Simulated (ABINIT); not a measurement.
Planning a run of ABINIT 10.8.3.22 (patched build) on AlAs (F-43m). The input:

```
acell 3*1.0 Angstrom
rprim 
  -0.000000000000 2.830400000000 2.830400000000
  2.830400000000 0.000000000000 2.830400000000
  2.830400000000 2.830400000000 0.000000000000
ntypat 2
znucl 13 33
natom 2
typat 1 2
xred 
  0.000000000000 0.000000000000 0.000000000000
  0.250000000000 0.250000000000 0.250000000000
pp_dirpath "pseudos"
pseudos "Al.upf, As.upf"
ecut 34
ngkpt 4 4 4
nshiftk 1
shiftk 0 0 0
kptopt 1
chksymbreak 0
istwfk *1
occopt 1
irdwfk 1
optdriver 3
nband 31
ecuteps 3.6
inclvkb 2
awtr 1
symchi 1
indata_prefix "in"
outdata_prefix "out"
tmpdata_prefix "tmp"
```

```sh
abinit run.abi > log
```

**Question.** Estimate wall time and host memory on 1 MPI rank of Intel Xeon Platinum 8259CL at 2.50GHz (Skylake/Cascade Lake), shared host.

It took 21 s; on shared hardware allow 11 s to 42 s. Peak host memory was 0.16 GiB.

[Paths, hosts, dates, memory and timing lines, banners, echoed tables and standing remarks are left out of the program output.]

[Logs are printed without paths, hosts, clocks, repeated set-up lines and the standing remarks that a program may print on its own settings, such as how far it seeks lower states.]

[Runs of the session that timed out or met a known fault of the program may be left out.]

[Hosts, paths, dates, database ids (printed as entryN), source tags and the programs' standing remarks are cut or masked in the printed files.]

[G0W0 gaps are taken among the corrected bands and points alone; a level outside them can change the order at an edge.]

[Where the unnamed code stands beside ABINIT at settings called matched, ABINIT's density can come from a denser mesh and the files from another edition; pairs whose starting gaps differed by over 0.03 eV were left out, so agreement reads better than it is.]
